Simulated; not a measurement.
# YS (Fm-3m): phonon inputs changed, part 2 of 2

Which inputs matter for the phonons of YS (Fm-3m), and which break the run?

DFT PBEsol, scalar-relativistic, plane waves, norm-conserving pseudopotentials.

So far, highest frequency on the path or at a solved wavevector (cm⁻¹): step 3 (the dispersion) 302.

## 5. Test: SCF threshold 1e-07 eV

The change under test: SCF threshold 1e-07 eV. Left out, the threshold of a response run is 1e-10 eV or tighter, since second derivatives need a tighter ground state than energies do; the typed value is looser. Against the base run the input also has a 2×2×2 q mesh.

Input file input.yaml:

```yaml
crystal:
  lattice:
    - [0.0, 2.7293379418, 2.7293379418]
    - [2.7293379418, 0.0, 2.7293379418]
    - [2.7293379418, 2.7293379418, 0.0]
  atoms:
    - { symbol: "Y", position: [0.5, 0.5, 0.5] }
    - { symbol: S, position: [0.0, 0.0, 0.0] }
kpoints:
  mp_grid: { grid: [12, 12, 12] }
hamiltonian:
  xc: pbesol
  pseudopotentials: { kind: nc }
scf:
  occupations: { method: methfessel_paxton, width: 0.15 }
  convergence: { dr2_threshold: 1.0e-07 }
output:
  eigenvalues: true
phonons:
  method: dfpt
  qmesh: [2, 2, 2]
  temperatures: { t_max: 1000, t_step: 50 }
  qpath:
    path:
      - [[0.0, 0.0, 0.0], [0.5, 0.0, 0.5], [0.625, 0.25, 0.625]]
      - [[0.375, 0.375, 0.75], [0.0, 0.0, 0.0], [0.5, 0.5, 0.5], [0.5, 0.25, 0.75], [0.5, 0.0, 0.5]]
    npoints: 10
```

The run is started by

```bash
$ dft run input.yaml --threads 4 --pin off --max-ram 7168MiB --backend cpu --events-out ev --progress --plain --runs-dir out
```

Numbers of over 12 decimals in the logs are rounded to 6 here.

Log:

```text
Engine: dft, aarch64-unknown-linux-gnu
Pseudopotentials: kind: nc
Pseudopotential: Y, nc, valence charge 11, recommended cutoff 979.609905 eV (normal), Y.nc.paw (PseudoDojo's, or run here from an input of PseudoDojo's: the run reads no file of this project's for it)
Pseudopotential: S, nc, valence charge 6, recommended cutoff 707.496042 eV (normal), S.nc.paw (PseudoDojo's, or run here from an input of PseudoDojo's: the run reads no file of this project's for it)
Functional definition: PBEsol
  exchange = pbesol_x
  correlation = pbesol_c
Crystal: 2 atoms, lattice volume = 40.663 Å³
Basis set: ecut = 979.609905 eV, 2741 PW (Γ), exchange–correlation on 80×80×80 points (8 copies of the dense FFT grid, shifted against one another)
Bands: 13, of which v1, the nominal top of the filled ones, is band 9 counted from 1 (8 counted from 0)
Symmetry: 48 space group operations
k-points: 72 of 1728
Non-local potential: Y, projectors of the file, l = 0: 2, l = 1: 2, l = 2: 2
Non-local potential: S, projectors of the file, l = 0: 2, l = 1: 2, l = 2: 2
Initial density: superposition of atomic densities (chi_scale 0.1, normalization cell, long waves kept (reshape's long-wave potential 0.00 eV rms))
Initial wavefunctions: pseudopotential atomic-orbital guess
Functional: x = pbesol(κ = 0.804, μ = 0.123457), c = pbesol(β = 0.046)
SCF iter   1: F=—  HF=-1413.890757 eV  |F-HF|=—  |Δ(HF+E_count)|=         —  Δρ=2.50e-2  dr2=2.89e-1  ethr=3.10e-3  ⟨swp⟩=6.6  Hψ=14053  notcnv=0
automatic band count: the SCF goes on with 17 bands, as 13 were too few: they end inside the smearing window of the response
preconditioner: auto → none  [insulator: Δε(μ)=0.103 eV  Ē_g=11.543 eV  σ=0.150 eV  W_gap=0.53  n_scr=14 (ndim 8)  ℏωp=17.5 eV  f_vac=0.000  D(μ)=0.39/eV (n_scr^D=0)  ε∞_Penn≈3.3]
SCF iter   2: F=—  HF=-1413.807780 eV  |F-HF|=—  |Δ(HF+E_count)|=   8.30e-2  S|Δr|=    0.00e0  Δρ=8.67e-3  dr2=3.58e-2  ethr=1.70e-3  ⟨swp⟩=3.8  Hψ=2814  notcnv=0  defer=225
SCF iter   3: F=—  HF=-1413.801243 eV  |F-HF|=—  |Δ(HF+E_count)|=   6.54e-3  S|Δr|=    0.00e0  Δρ=4.57e-3  dr2=4.90e-3  ethr=2.11e-4  ⟨swp⟩=2.1  Hψ=1246  notcnv=0  defer=225
SCF iter   4: F=—  HF=-1413.801396 eV  |F-HF|=—  |Δ(HF+E_count)|=   1.53e-4  S|Δr|=    0.00e0  Δρ=1.09e-3  dr2=3.33e-4  ethr=2.88e-5  ⟨swp⟩=1.0  Hψ=1000  notcnv=0  defer=225
SCF iter   5: F=—  HF=-1413.801400 eV  |F-HF|=—  |Δ(HF+E_count)|=   4.39e-6  S|Δr|=    0.00e0  Δρ=1.51e-4  dr2=5.74e-6  ethr=1.96e-6  ⟨swp⟩=2.4  Hψ=1496  notcnv=0  defer=225
SCF iter   6: F=—  HF=-1413.801401 eV  |F-HF|=—  |Δ(HF+E_count)|=   5.12e-7  S|Δr|=    0.00e0  Δρ=1.87e-5  dr2=2.18e-7  ethr=3.38e-8  ⟨swp⟩=2.5  Hψ=1819  notcnv=0  defer=225
SCF iter   7: F=-1413.801400 eV  HF=-1413.801400 eV  |F-HF|=3.59e-9  |Δ(HF+E_count)|=   7.57e-8  S|Δr|=    0.00e0  Δρ=2.62e-6  dr2=4.13e-9  ethr=5.88e-10  ⟨swp⟩=15.9  Hψ=9760  notcnv=0
SCF 1 converged in 7 iterations: F = -1413.801400 eV  dr2 = 4.13e-9
phonons: the bands overlap, so this run is a metal and interpolates without the dipole-dipole term. If the crystal is really an insulator or semiconductor, its LO-TO splitting is missing
NSCF: frozen V_eff on 72 k-points
NSCF: frozen V_eff on 163 k-points
DFPT response loops at q = (0, 0, 0) (fractional): preconditioner auto → Kerker (q_TF=auto, 2.359 Å⁻¹) (partly filled bands, converged f_vac=0.000); β = 1.00, the filter's whole step (`scf.mixing.beta` (0.50) is not read by the response loops under this deck's `scf.mixing.preconditioner`; to damp them name `kerker` or `kerker_dos`, under which they read `scf.mixing.beta`, and type it under 1.00, their step now; both keys bind the ground state too); Broyden in place of MSR1
NSCF: frozen V_eff on 952 k-points
DFPT response loops at q = (0, 0, -0.5) (fractional): mixed as the last ones told, above
NSCF: frozen V_eff on 560 k-points
DFPT response loops at q = (0, -0.5, -0.5) (fractional): mixed as the last ones told, above
```

Wall time 62 s (4 threads of Arm Neoverse V2, shared host); peak memory 2.1 GiB.

The run was cut off at the time limit after its SCF cycle had converged; no result of it is taken.

The program's message: “Warning: RAYON_NUM_THREADS=4 ignored”

## 6. Test: a typed displacement of 0.0005 Å

The change under test: a typed displacement of 0.0005 Å. A short step drowns in force noise and a long one picks up anharmonic terms. Against the base run the input also has finite displacements, to which this key belongs, in place of linear response, in a 2×2×2 supercell.

Edit input.yaml of step 5 so:

```diff
@@ -15,3 +15,2 @@
   occupations: { method: methfessel_paxton, width: 0.15 }
-  convergence: { dr2_threshold: 1.0e-07 }
 output:
@@ -19,4 +18,4 @@
 phonons:
-  method: dfpt
-  qmesh: [2, 2, 2]
+  method: fd
+  supercell: [2, 2, 2]
   temperatures: { t_max: 1000, t_step: 50 }
@@ -27 +26,2 @@
     npoints: 10
+  amplitude: 0.0005
```

Log:

```text
Engine: dft, aarch64-unknown-linux-gnu
Pseudopotentials: kind: nc
Pseudopotential: Y, nc, valence charge 11, recommended cutoff 979.609905 eV (normal), Y.nc.paw (PseudoDojo's, or run here from an input of PseudoDojo's: the run reads no file of this project's for it)
Pseudopotential: S, nc, valence charge 6, recommended cutoff 707.496042 eV (normal), S.nc.paw (PseudoDojo's, or run here from an input of PseudoDojo's: the run reads no file of this project's for it)
Functional definition: PBEsol
  exchange = pbesol_x
  correlation = pbesol_c
Crystal: 16 atoms, lattice volume = 325.306 Å³
Basis set: ecut = 979.609905 eV, 22659 PW (Γ), exchange–correlation on 160×160×160 points (8 copies of the dense FFT grid, shifted against one another)
Bands: 84, of which v1, the nominal top of the filled ones, is band 68 counted from 1 (67 counted from 0)
Symmetry: 384 space group operations
k-points: 16 of 216
Non-local potential: Y, projectors of the file, l = 0: 2, l = 1: 2, l = 2: 2
Non-local potential: S, projectors of the file, l = 0: 2, l = 1: 2, l = 2: 2
Initial density: handed on by an earlier stage of this run
Initial wavefunctions: those handed on with the density
Functional: x = pbesol(κ = 0.804, μ = 0.123457), c = pbesol(β = 0.046)
SCF iter   1: F=—  HF=-11310.411204 eV  |F-HF|=—  |Δ(HF+E_count)|=         —  Δρ=1.76e-8  dr2=3.82e-13  ethr=1.00e-12  ⟨swp⟩=3.0  Hψ=3434  notcnv=0
preconditioner: auto → Kerker (q_TF=auto, 2.359 Å⁻¹)  [metal: Δε(μ)=0.041 eV  Ē_g=8.335 eV  σ=0.150 eV  W_gap=0.23  n_scr=64 (ndim 8)  ℏωp=17.5 eV  f_vac=0.000  D(μ)=4.25/eV (n_scr^D=14)]
SCF iter   2: F=-11310.411204 eV  HF=-11310.411204 eV  |F-HF|=1.82e-12  |Δ(HF+E_count)|=  1.82e-12  S|Δr|=    0.00e0  Δρ=9.22e-9  dr2=1.15e-13  ethr=1.00e-12  ⟨swp⟩=4.0  Hψ=4601  notcnv=0
SCF 1 converged in 2 iterations: F = -11310.411204 eV  dr2 = 1.15e-13
phonons: the bands overlap, so this run is a metal and interpolates without the dipole-dipole term. If the crystal is really an insulator or semiconductor, its LO-TO splitting is missing
Symmetry: 8 space group operations
k-points: 30 of 216 (time reversal used)
[...]
SCF 2 converged in 7 iterations: F = -11310.411203 eV  dr2 = 2.45e-14
[...]
```

Wall time 1.8 min (4 threads); peak memory 3.4 GiB.

The run was cut off at the time limit after its SCF cycle had converged; no result of it is taken.

The program's message: “Warning: RAYON_NUM_THREADS=4 ignored”

## 7. Test: symmetry off

The change under test: symmetry off. The result should not change, only the cost. Against the base run the input also has no q mesh.

input.yaml, the sections that differ from step 6:

```yaml
crystal:
  lattice:
    - [0.0, 2.7293379418, 2.7293379418]
    - [2.7293379418, 0.0, 2.7293379418]
    - [2.7293379418, 2.7293379418, 0.0]
  atoms:
    - { symbol: "Y", position: [0.5, 0.5, 0.5] }
    - { symbol: S, position: [0.0, 0.0, 0.0] }
  symmetry: { detect: false }
phonons:
  method: dfpt
# kpoints, hamiltonian, scf, output: as in step 6
```

Log:

```text
Engine: dft, aarch64-unknown-linux-gnu
Pseudopotentials: kind: nc
Pseudopotential: Y, nc, valence charge 11, recommended cutoff 979.609905 eV (normal), Y.nc.paw (PseudoDojo's, or run here from an input of PseudoDojo's: the run reads no file of this project's for it)
Pseudopotential: S, nc, valence charge 6, recommended cutoff 707.496042 eV (normal), S.nc.paw (PseudoDojo's, or run here from an input of PseudoDojo's: the run reads no file of this project's for it)
Functional definition: PBEsol
  exchange = pbesol_x
  correlation = pbesol_c
Crystal: 2 atoms, lattice volume = 40.663 Å³
Basis set: ecut = 979.609905 eV, 2741 PW (Γ), exchange–correlation on 80×80×80 points (8 copies of the dense FFT grid, shifted against one another)
Bands: 13, of which v1, the nominal top of the filled ones, is band 9 counted from 1 (8 counted from 0)
Symmetry: 1 space group operations
k-points: 868 of 1728 (time reversal used)
Non-local potential: Y, projectors of the file, l = 0: 2, l = 1: 2, l = 2: 2
Non-local potential: S, projectors of the file, l = 0: 2, l = 1: 2, l = 2: 2
Initial density: superposition of atomic densities (chi_scale 0.1, normalization cell, long waves kept (reshape's long-wave potential 0.00 eV rms))
Initial wavefunctions: pseudopotential atomic-orbital guess
Functional: x = pbesol(κ = 0.804, μ = 0.123457), c = pbesol(β = 0.046)
SCF iter   1: F=—  HF=-1413.890768 eV  |F-HF|=—  |Δ(HF+E_count)|=         —  Δρ=2.50e-2  dr2=2.89e-1  ethr=3.10e-3  ⟨swp⟩=6.6  Hψ=170339  notcnv=0
automatic band count: the SCF goes on with 17 bands, as 13 were too few: they end inside the smearing window of the response
preconditioner: auto → none  [insulator: Δε(μ)=0.102 eV  Ē_g=11.543 eV  σ=0.150 eV  W_gap=0.53  n_scr=14 (ndim 8)  ℏωp=17.5 eV  f_vac=0.000  D(μ)=0.39/eV (n_scr^D=0)  ε∞_Penn≈3.3]
SCF iter   2: F=—  HF=-1413.807815 eV  |F-HF|=—  |Δ(HF+E_count)|=   8.30e-2  S|Δr|=    0.00e0  Δρ=8.67e-3  dr2=3.59e-2  ethr=1.70e-3  ⟨swp⟩=3.8  Hψ=34050  notcnv=0  defer=2815
SCF iter   3: F=—  HF=-1413.801242 eV  |F-HF|=—  |Δ(HF+E_count)|=   6.57e-3  S|Δr|=    0.00e0  Δρ=4.57e-3  dr2=4.91e-3  ethr=2.11e-4  ⟨swp⟩=2.1  Hψ=14981  notcnv=0  defer=2815
SCF iter   4: F=—  HF=-1413.801395 eV  |F-HF|=—  |Δ(HF+E_count)|=   1.53e-4  S|Δr|=    0.00e0  Δρ=1.08e-3  dr2=3.31e-4  ethr=2.89e-5  ⟨swp⟩=1.0  Hψ=11942  notcnv=0  defer=2815
SCF iter   5: F=—  HF=-1413.801398 eV  |F-HF|=—  |Δ(HF+E_count)|=   3.50e-6  S|Δr|=    0.00e0  Δρ=1.51e-4  dr2=5.74e-6  ethr=1.95e-6  ⟨swp⟩=2.4  Hψ=17709  notcnv=0  defer=2815
SCF iter   6: F=—  HF=-1413.801400 eV  |F-HF|=—  |Δ(HF+E_count)|=   2.12e-6  S|Δr|=    0.00e0  Δρ=1.90e-5  dr2=2.23e-7  ethr=3.37e-8  ⟨swp⟩=2.2  Hψ=19153  notcnv=0  defer=2815
SCF iter   7: F=—  HF=-1413.801400 eV  |F-HF|=—  |Δ(HF+E_count)|=   1.09e-7  S|Δr|=    0.00e0  Δρ=2.83e-6  dr2=4.90e-9  ethr=1.31e-9  ⟨swp⟩=2.4  Hψ=21575  notcnv=0  defer=2815
SCF iter   8: F=—  HF=-1413.801400 eV  |F-HF|=—  |Δ(HF+E_count)|=   1.83e-9  S|Δr|=    0.00e0  Δρ=2.35e-7  dr2=1.83e-11  ethr=2.88e-11  ⟨swp⟩=2.7  Hψ=19369  notcnv=0  defer=2815
SCF iter   9: F=-1413.801400 eV  HF=-1413.801400 eV  |F-HF|=2.27e-13  |Δ(HF+E_count)|=  6.14e-12  S|Δr|=    0.00e0  Δρ=2.29e-8  dr2=1.65e-13  ethr=1.00e-12  ⟨swp⟩=13.3  Hψ=86988  notcnv=0
SCF 1 converged in 9 iterations: F = -1413.801400 eV  dr2 = 1.65e-13
DFPT response loops at Γ: preconditioner auto → Kerker (q_TF=auto, 2.359 Å⁻¹) (partly filled bands, converged f_vac=0.000); β = 1.00, the filter's whole step (`scf.mixing.beta` (0.50) is not read by the response loops under this deck's `scf.mixing.preconditioner`; to damp them name `kerker` or `kerker_dos`, under which they read `scf.mixing.beta`, and type it under 1.00, their step now; both keys bind the ground state too); Broyden in place of MSR1
```

It took 82 s on 4 threads; peak memory 3.9 GiB.

The run was cut off at the time limit after its SCF cycle had converged; no result of it is taken.

The program's message: “Warning: RAYON_NUM_THREADS=4 ignored”

## 8. What came out

```yaml
highest_optical_mode_at_the_zone_centre_no_lo_to_term_base: 300 cm⁻¹
lowest_optical_zone_centre_mode_base: 300 cm⁻¹
```

What this shows: With the unrelaxed cell the modes at Γ move by up to 8.9 cm⁻¹, and the result is not to be trusted. With SCF threshold 1e-07 eV the run was stopped at its time limit after 62 s, which says nothing on the setting. With a typed displacement of 0.0005 Å the run was stopped at its time limit after 110 s, which says nothing on the setting. With symmetry off the run was stopped at its time limit after 82 s, which says nothing on the setting. With no gap, or one that is small against the smearing, the frequencies hang on the k mesh and the smearing, most of all near Kohn anomalies. The phonon runs are without spin polarisation, although the cell has an odd electron count. These are harmonic frequencies at zero temperature: anharmonic shifts, linewidths and thermal expansion are left out.

[Logs are printed without paths, hosts, clocks, repeated set-up lines and the standing remarks that a program may print on its own settings, such as how far it seeks lower states.]

[Hosts, paths, dates, database ids (printed as entryN), source tags and the programs' standing remarks are cut or masked in the printed files.]
